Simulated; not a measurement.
# Pb (Fm-3m): ballistic conductance, part 2 of 3

Is Pb (Fm-3m) a good ballistic conductor?

unnamed code; plane-wave DFT, LDA, PAW files; ballistic transport by layer matching (Landauer), zero bias.

So far, lead conductance per cell (G₀): step 3 (current along the normal of (100)) 1.55.

### 4. Current along the normal of (110)

The cell is set up so that its first two vectors span the (110) plane. A perfect crystal passes every channel, so the count of right-moving states at the Fermi level is the result.

This run holds the same structure in another cell (b 3.500 → 4.950 Å, c 4.950 → 3.500 Å).

input.yaml

```yaml
crystal:
  lattice:
    - [3.5002068511, 0.0, 0.0]
    - [0.0, 4.95004, 0.0]
    - [0.0, 0.0, 3.5002068511]
  atoms:
    - { symbol: Pb, position: [0.0, 0.0, 0.0] }
    - { symbol: Pb, position: [0.5, 0.5, 0.5] }
hamiltonian:
  xc: lda
scf:
  occupations: { method: fermi_dirac, width: 0.1 }
kpoints:
  mp_grid: { grid: [11, 8, 11] }
output:
  transmission:
    leads: [[0, 0]]
    kmesh: [24, 18]
    e_range: [-0.27, 0.27]
    de: 0.036
```

The run is started by

```console
dft run input.yaml --threads 2 --pin off --max-ram 4096MiB --backend cpu --events-out ev --progress --plain --runs-dir out
```

Numbers of over 12 decimals in the logs are rounded to 6 here.

What it wrote:

```text
[...]
Crystal: 2 atoms, lattice volume = 60.645 Å³
Basis set: ecut = 420 eV, 1197 PW (Γ)
Bands: 18, of which v1, the nominal top of the filled ones, is band 14 counted from 1 (13 counted from 0)
Symmetry: 32 space group operations
[...]
k-points: 105 of 968
[...]
SCF iter   1: F=—  HF=-23204.707776 eV  |F-HF|=—  |Δ(HF+E_count)|=         —  Δρ=4.74e-3  dr2=7.41e-3  ethr=1.77e-3  ⟨swp⟩=6.8  Hψ=20303  notcnv=0  defer=49
[...]
SCF iter   7: F=-23204.703588 eV  HF=-23204.703588 eV  |F-HF|=8.19e-10  |Δ(HF+E_count)|=   7.81e-8  Δρ=1.52e-6  dr2=1.05e-9  ethr=3.57e-10  ⟨swp⟩=7.9  Hψ=9453  notcnv=0
SCF 1 converged in 7 iterations: F = -23204.703588 eV  dr2 = 1.05e-9
[...]
transmission: 65 of 650 steps passed
transmission: 130 of 650 steps passed
[...]
transmission: 650 of 650 steps passed
SCF converged after 7 iterations
Free energy (F): -23204.703588 eV
[...]
Internal energy: -23204.663461 eV  (E = F + TS)
E sigma→0 (E₀):  -23204.683524 eV
Entropy (-TS):   -0.040127 eV (-20.064 meV/atom)
Fermi energy:    10.618785 eV
[...]
--- Band table (eV; the first three rows and the last of 105) ---
  k-point 0: bands = [... 10 lower, -1.1951, 3.7937, 7.3263, 12.6067, 12.6067, 16.0637, 17.3400, 17.9280, ... 4 higher]
  k-point 1: bands = [... 10 lower, -1.0893, 3.8057, 7.4599, 11.7234, 12.7323, 16.4973, 16.8474, 17.4195, ... 4 higher]
  k-point 2: bands = [... 10 lower, -0.7719, 3.8013, 7.8552, 10.2760, 13.1030, 14.9380, 16.1299, 16.8699, ... 4 higher]
  k-point 104: bands = [... 10 lower, 3.7899, 3.7899, 9.0513, 9.0513, 9.2864, 9.2864, 11.2937, 11.2937, ... 4 higher]
--- Transmission ---
  basis      : 155 plane waves across, 5 finite elements along
  points     : 130, standing for a mesh of 24 x 18
[...]
crystal 0  : Pb2, at the sites [0, 0], period 3.5002 Å: whole cells are its period
[...]
filled         : 5.1 meV over the level at which it is neutral
    channels       : 2.020833e0 a spin
[...]
slowest decay  : 0.0640 /Å at (0.5000, 0.2222)
```

It took 11 min on 2 threads of Arm Neoverse N1, shared host; peak memory 0.4 GiB; 17 min of CPU time.

This step gave:

```yaml
cell_area: 17.33 Å²
ballistic_conductance_of_the_lead: 8.96e14 S/m²
estimated_errors_of_the_lead_s_conductance: 0, 6.2, 0 % (band edges, k-mesh, distance from neutral)
lead_conductance_per_cell: 2.004 G₀
```

Per spin. The open channels, zone mean, lead by energy, zero at the Fermi level:

```
energy (eV)  open channels, zone mean, lead
     -0.270                            1.91
     -0.234                            1.87
     -0.198                            1.89
     -0.162                            1.97
     -0.126                            1.98
     -0.090                            1.97
     -0.054                            1.99
     -0.018                            2.01
      0.018                            2.02
      0.054                            1.99
      0.090                            1.96
      0.126                            1.97
      0.162                            1.96
      0.198                            1.97
      0.234                            2.01
      0.270                            2.02
```

Open channels over k1 and k2. At -0.0180 eV from the Fermi level (the log's summary may quote the solved energy on the other side of it).

Ten even steps from '_' (0.00) to '@' (4.00):
```
++++++++@@++++__::++++++++++++++::__++++@@++++++
++++++++++++++::::::++++++++++::::::++++++++++++
++++++++++++@@##::::::::::::::::::##@@++++++++++
@@++++++++++####::::::::::::::::::####++++++++++
__++++++++########::::::::::::::########++++++++
__++++++####++######################++####++++++
____++::++++++++##################++++++++::++__
____::++++++++++@@##############@@++++++++++::__
__::::++++++++++@@##############@@++++++++++::::
____::++++++++++@@##############@@++++++++++::__
____++::++++++++##################++++++++::++__
__++++++####++######################++####++++++
__++++++++########::::::::::::::########++++++++
@@++++++++++####::::::::::::::::::####++++++++++
++++++++++++@@##::::::::::::::::::##@@++++++++++
++++++++++++++::::::++++++++++::::::++++++++++++
++++++++@@++++__::++++++++++++++::__++++@@++++++
++++++++++@@____++++++++++++++++++____@@++++++++
```
Columns: k1 (b1) from -0.5 to 0.458; rows upwards: k2 (b2) from -0.5 to 0.444.

K parallel (0, 0); listed up to 1.5 Å⁻¹. Im kz of the slowest decaying states against energy, zero at the Fermi level:

```
energy (eV)  decay 1 (Å⁻¹)  decay 2 (Å⁻¹)  decay 3 (Å⁻¹)
     -0.270          0.666           1.14           1.19
     -0.234          0.661           1.14           1.18
     -0.198          0.656           1.14           1.18
     -0.162          0.651           1.13           1.18
     -0.126          0.646           1.13           1.18
     -0.090          0.641           1.13           1.18
     -0.054          0.636           1.13           1.17
     -0.018          0.630           1.13           1.17
      0.018          0.625           1.12           1.17
      0.054          0.620           1.12           1.17
      0.090          0.614           1.12           1.17
      0.126          0.609           1.12           1.17
      0.162          0.603           1.12           1.16
      0.198          0.597           1.11           1.16
      0.234          0.592           1.11           1.16
      0.270          0.586           1.11           1.16
```

The ballistic conductance of the lead is 9.0e14 S/m², 8.5 % under the 9.8e14 S/m² of the last finished run, no more than the error estimates, leads' steps apart, of 3.7 and 6.2 % together.

### 5. Current along the normal of (111)

The cell is set up so that its first two vectors span the (111) plane. A perfect crystal passes every channel, so the count of right-moving states at the Fermi level is the result.

System of this step: Pb. The structure is cubic, space group Fm-3m (No. 225). The conventional cell has a = 4.950 Å, b = 4.950 Å, c = 4.950 Å, α = 90.00°, β = 90.00°, γ = 90.00°. Pb has 12 Pb at 3.50 Å nearest. built on the (1 1 1) plane.

input.yaml

```yaml
crystal:
  lattice:
    - [3.5002068511, 0.0, 0.0]
    - [-1.7501034256, 3.0312680516, 0.0]
    - [1.7501034256, -1.0104226839, 2.8579069265]
  atoms:
    - { symbol: Pb, position: [0.0, 0.0, 0.0] }
hamiltonian:
  xc: lda
scf:
  occupations: { method: fermi_dirac, width: 0.1 }
kpoints:
  mp_grid: { grid: [14, 14, 14] }
output:
  transmission:
    leads: [[0, 0]]
    kmesh: [28, 28]
    e_range: [-0.27, 0.27]
    de: 0.036
```

What it wrote:

```text
[...]
Crystal: 1 atoms, lattice volume = 30.323 Å³
Basis set: ecut = 420 eV, 609 PW (Γ)
Bands: 11, of which v1, the nominal top of the filled ones, is band 7 counted from 1 (6 counted from 0)
Symmetry: 48 space group operations
[...]
k-points: 104 of 2744
[...]
SCF iter   1: F=—  HF=-11602.359547 eV  |F-HF|=—  |Δ(HF+E_count)|=         —  Δρ=4.85e-3  dr2=3.86e-3  ethr=1.77e-3  ⟨swp⟩=5.6  Hψ=7547  notcnv=0
[...]
SCF iter   6: F=-11602.357830 eV  HF=-11602.357830 eV  |F-HF|=2.46e-8  |Δ(HF+E_count)|=   4.90e-7  Δρ=8.53e-6  dr2=2.21e-8  ethr=7.14e-10  ⟨swp⟩=3.0  Hψ=4941  notcnv=0
SCF 1 converged in 6 iterations: F = -11602.357830 eV  dr2 = 2.21e-8
[...]
transmission: 32 of 320 steps passed
transmission: 64 of 320 steps passed
[...]
transmission: 320 of 320 steps passed
SCF converged after 6 iterations
Free energy (F): -11602.357830 eV
[...]
Internal energy: -11602.342390 eV  (E = F + TS)
E sigma→0 (E₀):  -11602.350110 eV
Entropy (-TS):   -0.015441 eV (-15.441 meV/atom)
Fermi energy:    10.617871 eV
[...]
--- Band table (eV; the first three rows and the last of 104) ---
  k-point 0: bands = [... 3 lower, -6.2320, -6.2320, -1.1948, 17.9286, 17.9286, 17.9286, 20.4400, 21.9960]
  k-point 1: bands = [... 3 lower, -6.2326, -6.2326, -1.0969, 16.7602, 17.8071, 17.8071, 20.2083, 22.5171]
  k-point 2: bands = [... 3 lower, -6.2299, -6.2299, -0.8029, 14.6123, 17.4968, 17.4968, 19.9233, 23.3179]
  k-point 103: bands = [... 3 lower, -6.1789, -6.0614, 3.8871, 8.7446, 9.7533, 10.9396, 20.8456, 21.7163]
--- Transmission ---
  basis      : 91 plane waves across, 4 finite elements along
  points     : 80, standing for a mesh of 28 x 28
[...]
crystal 0  : Pb1, at the sites [0, 0], period 2.8579 Å: whole cells are its period
[...]
filled         : 5.7 meV under the level at which it is neutral
    channels       : 1.279337e0 a spin
[...]
slowest decay  : 0.0479 /Å at (0.4286, 0.1071)
```

Wall time 58 s (2 threads); peak memory 0.31 GiB.

Numbers from this step:

```
free energy                                : -11602.3578 eV
energy at zero smearing                    : -11602.3501 eV
cell area                                  : 10.61 Å²
ballistic conductance of the lead          : 9.29e14 S/m²
estimated errors of the lead's conductance : 0, 4.4, 0.1 % (band edges, k-mesh, distance from neutral)
lead conductance per cell                  : 1.273 G₀
```

Per spin. Open channels, zone mean, lead against energy, zero at the Fermi level:

```
energy (eV)  open channels, zone mean, lead
     -0.270                            1.29
     -0.234                            1.26
     -0.198                            1.25
     -0.162                            1.26
     -0.126                            1.26
     -0.090                            1.24
     -0.054                            1.24
     -0.018                            1.28
      0.018                            1.28
      0.054                            1.29
      0.090                            1.31
      0.126                            1.33
      0.162                            1.32
      0.198                            1.30
      0.234                            1.29
      0.270                            1.29
```

Open channels over k1 and k2. At -0.0180 eV from the Fermi level (the log's summary may quote the solved energy on the other side of it).

Ten even steps from '_' (0.00) to '@' (3.00), each cell a mean:
```
__----------------------------______::====****======____
----------================--------....@@++++****++##==..
--------++****************++++--------++++--==**----##--
------************----************--------******++****--
------**********----------++********==----++****--++****
------******++++------------++++++****++----++++++--**++
------****==----------------------====**++------==%%@@--
------****------------------------------****--------__::
------******----------------------------++****==----..__
..----==****++----------------------------******------__
__------******++--------------------------******++----::
____------******----------------------------++****==----
--__..----++****==----------------------------******----
--::__------==****----------------------------==****----
----%%%%--------****----------------------------****----
--==**--++====----++****======------------====******----
--****++--****++----++********++----------**********----
--==****++******------==********++++----++**********----
----##----**==--++==--------**********************------
--::**++==****====@@::::--------++++++++++++++++--------
..____**====****==**..__....----------------------------
____::------====------::::______----------------------__
```
Columns: k1 (b1) from -0.5 to 0.464; rows upwards: k2 (b2) from -0.5 to 0.464.

K parallel (0, 0); listed up to 1.5 Å⁻¹. The Im kz of the slowest decaying states by energy, zero at the Fermi level:

```
energy (eV)  decay 1 (Å⁻¹)  decay 2 (Å⁻¹)  decay 3 (Å⁻¹)
     -0.270           1.08           1.39           1.50
     -0.234           1.08           1.39           1.50
     -0.198           1.07           1.39           1.49
     -0.162           1.07           1.39           1.49
     -0.126           1.07           1.39           1.49
     -0.090           1.07           1.39           1.49
     -0.054           1.07           1.39           1.48
     -0.018           1.06           1.39           1.48
      0.018           1.06           1.39           1.48
      0.054           1.06           1.39           1.48
      0.090           1.06           1.39           1.47
      0.126           1.05           1.39           1.47
      0.162           1.05           1.39           1.47
      0.198           1.05           1.39           1.47
      0.234           1.05           1.38           1.47
      0.270           1.04           1.38           1.46
```

The ballistic conductance of the lead is 9.3e14 S/m², 3.7 % over the 9.0e14 S/m² of the last finished run, within the error estimates, leads' steps apart, of 6.2 and 4.4 %.

### 6. Current along the normal of (221)

The cell is set up so that its first two vectors span the (221) plane. A perfect crystal passes every channel, so the count of right-moving states at the Fermi level is the result.

System of this step: Pb. The structure is cubic, space group Fm-3m (No. 225). The conventional cell has a = 4.950 Å, b = 4.950 Å, c = 4.950 Å, α = 90.00°, β = 90.00°, γ = 90.00°. Nearest to Pb lie 12 Pb at 3.50 Å. built on the (2 2 1) plane.

input.yaml

```yaml
crystal:
  lattice:
    - [3.5002068511, 0.0, 0.0]
    - [0.0, 10.5006205534, 0.0]
    - [0.0, 1.166735617, 3.3000266667]
  atoms:
    - { symbol: Pb, position: [0.0, 0.0, 0.0] }
    - { symbol: Pb, position: [0.5, 0.25, 0.25] }
    - { symbol: Pb, position: [0.0, 0.5, 0.5] }
    - { symbol: Pb, position: [0.5, 0.75, 0.75] }
hamiltonian:
  xc: lda
scf:
  occupations: { method: fermi_dirac, width: 0.1 }
kpoints:
  mp_grid: { grid: [11, 4, 12] }
output:
  transmission:
    leads: [[0, 0]]
    kmesh: [24, 10]
    e_range: [-0.27, 0.27]
    de: 0.036
```

What it wrote:

```text
Warning: crystal.symmetry: narrowed to the stabiliser of the k-point mesh — unitary ops 64 → 16; excluded 48 operations that carry a point of the 11×4×12 mesh (shift [0, 0, 0]) off the mesh (the run samples exactly the mesh kpoints.mp_grid names, as under crystal.symmetry.detect: false, and its converged state has the mesh's symmetry, not the crystal's; ε∞, the Born charges and the force constants of a linear response (`dielectric:` by the response, `phonons.method: dfpt`) are averaged over those of the crystal's operations that the state keeps within a tolerance, where `mesh_tensors`, `unaveraged_element` or `gamma_mean_max_change_ev_ang2` stands beside them; [rest of the remark cut]
[...]
Crystal: 4 atoms, lattice volume = 121.290 Å³
Basis set: ecut = 420 eV, 2381 PW (Γ)
Bands: 34, of which v1, the nominal top of the filled ones, is band 28 counted from 1 (27 counted from 0)
Symmetry: 16 space group operations
k-points: 156 of 528
[...]
SCF iter   1: F=—  HF=-46409.426893 eV  |F-HF|=—  |Δ(HF+E_count)|=         —  Δρ=5.05e-3  dr2=1.71e-2  ethr=1.77e-3  ⟨swp⟩=8.3  Hψ=26384  notcnv=0
[...]
SCF iter   6: F=-46409.422060 eV  HF=-46409.422060 eV  |F-HF|=4.21e-9  |Δ(HF+E_count)|=   4.38e-8  Δρ=3.35e-6  dr2=1.59e-8  ethr=1.79e-10  ⟨swp⟩=5.0  Hψ=15205  notcnv=0
SCF 1 converged in 6 iterations: F = -46409.422060 eV  dr2 = 1.59e-8
[...]
transmission: 40 of 390 steps passed
transmission: 80 of 390 steps passed
[...]
transmission: 390 of 390 steps passed
SCF converged after 6 iterations
Free energy (F): -46409.422060 eV
[...]
Internal energy: -46409.354908 eV  (E = F + TS)
E sigma→0 (E₀):  -46409.388484 eV
Entropy (-TS):   -0.067152 eV (-16.788 meV/atom)
Fermi energy:    10.601872 eV
[...]
--- Band table (eV; the first three rows and the last of 156) ---
  k-point 0: bands = [... 24 lower, 7.3258, 12.6066, 12.6069, 12.8034, 12.8034, 14.5204, 14.5204, 14.5207, ... 2 higher]
  k-point 1: bands = [... 24 lower, 7.5161, 11.7195, 11.8567, 12.5900, 12.7262, 14.1100, 14.3150, 14.9070, ... 2 higher]
  k-point 2: bands = [... 24 lower, 7.9664, 10.1414, 10.6376, 11.4560, 13.0779, 13.6385, 14.3052, 14.7218, ... 2 higher]
  k-point 155: bands = [... 24 lower, 7.4425, 7.4425, 9.0483, 9.0494, 9.3365, 9.3367, 11.0929, 11.0939, ... 2 higher]
--- Transmission ---
  basis      : 321 plane waves across, 5 finite elements along
  points     : 78, standing for a mesh of 24 x 10
[...]
crystal 0  : Pb4, at the sites [0, 0], period 3.3000 Å: whole cells are its period
[...]
filled         : 16.7 meV under the level at which it is neutral
    channels       : 4.412500e0 a spin
[...]
```

It took 49 min on 2 threads; peak memory 0.97 GiB; 1.6 h of CPU time.

This step gave:

```
free energy                                : -46409.4221 eV
energy at zero smearing                    : -46409.3885 eV
Fermi energy                               : 10.60 eV
cell area                                  : 36.75 Å²
ballistic conductance of the lead          : 9.33e14 S/m²
estimated errors of the lead's conductance : 0, 3.1, 0.1 % (band edges, k-mesh, distance from neutral)
lead conductance per cell                  : 4.426 G₀
```

Per spin. Open channels, zone mean, lead against energy, zero at the Fermi level:

```
energy (eV)  open channels, zone mean, lead
     -0.270                            4.26
     -0.234                            4.26
     -0.198                            4.21
     -0.162                            4.22
     -0.126                            4.27
     -0.090                            4.36
     -0.054                            4.40
     -0.018                            4.46
      0.018                            4.41
      0.054                            4.45
      0.090                            4.41
      0.126                            4.41
      0.162                            4.43
      0.198                            4.40
      0.234                            4.38
      0.270                            4.41
```

Open channels over k1 and k2. At -0.0180 eV from the Fermi level (the log's summary may quote the solved energy on the other side of it).

Values, 10 rows by 16 columns, each cell a mean:
```
2.00 2.67 5.67 6.33 5.67 4.33 4.00 4.00 4.00 4.00 4.00 4.67 6.00 6.67 4.33 2.33
2.33 3.67 5.33 6.67 5.00 4.33 3.33 4.00 4.00 4.00 3.33 4.67 5.67 6.33 4.67 3.33
2.33 3.67 5.33 4.67 4.33 4.33 4.00 4.00 4.00 4.00 4.00 4.67 4.00 5.33 4.67 3.33
4.33 5.00 4.67 4.00 4.67 5.33 5.00 5.00 5.00 5.00 5.33 4.67 4.67 4.00 5.00 5.00
4.33 5.00 4.00 4.00 4.00 5.33 5.00 5.00 5.00 5.00 5.33 4.67 4.00 4.00 4.33 5.00
4.33 5.00 4.67 4.00 4.67 5.33 5.00 5.00 5.00 5.00 5.33 4.67 4.67 4.00 5.00 5.00
2.33 3.67 5.33 4.67 4.33 4.33 4.00 4.00 4.00 4.00 4.00 4.67 4.00 5.33 4.67 3.33
2.33 3.67 5.33 6.67 5.00 4.33 3.33 4.00 4.00 4.00 3.33 4.67 5.67 6.33 4.67 3.33
2.00 2.67 5.67 6.33 5.67 4.33 4.00 4.00 4.00 4.00 4.00 4.67 6.00 6.67 4.33 2.33
2.00 3.33 5.33 6.67 5.33 4.00 4.00 4.00 4.00 4.00 4.00 4.00 6.00 7.33 4.00 2.67
```
Columns: k1 (b1) from -0.5 to 0.458; rows upwards: k2 (b2) from -0.5 to 0.4.

K parallel (0, 0); listed up to 1.5 Å⁻¹. Im kz of the slowest decaying states against energy, zero at the Fermi level:

```
energy (eV)  decay 1 (Å⁻¹)  decay 2 (Å⁻¹)  decay 3 (Å⁻¹)  decay 4 (Å⁻¹)
     -0.270          0.664          0.800          0.936           1.28
     -0.234          0.659          0.795          0.932           1.28
     -0.198          0.654          0.791          0.928           1.28
     -0.162          0.649          0.786          0.924           1.28
     -0.126          0.644          0.781          0.920           1.28
     -0.090          0.639          0.777          0.917           1.28
     -0.054          0.634          0.772          0.913           1.27
     -0.018          0.628          0.767          0.909           1.27
      0.018          0.623          0.762          0.905           1.27
      0.054          0.618          0.757          0.901           1.27
      0.090          0.613          0.752          0.897           1.27
      0.126          0.607          0.747          0.892           1.27
      0.162          0.602          0.742          0.888           1.26
      0.198          0.596          0.737          0.884           1.26
      0.234          0.590          0.732          0.880           1.26
      0.270          0.585          0.727          0.876           1.26
```

The ballistic conductance of the lead is 9.3e14 S/m², 0.40 % over the 9.3e14 S/m² of the last finished run, within the error estimates, leads' steps apart, of 4.4 and 3.1 %.

(Part 2 of 3 ends here.)

[Logs are printed without paths, hosts, clocks, repeated set-up lines and the standing remarks that a program may print on its own settings, such as how far it seeks lower states.]

[Hosts, paths, dates, database ids (printed as entryN), source tags and the programs' standing remarks are cut or masked in the printed files.]
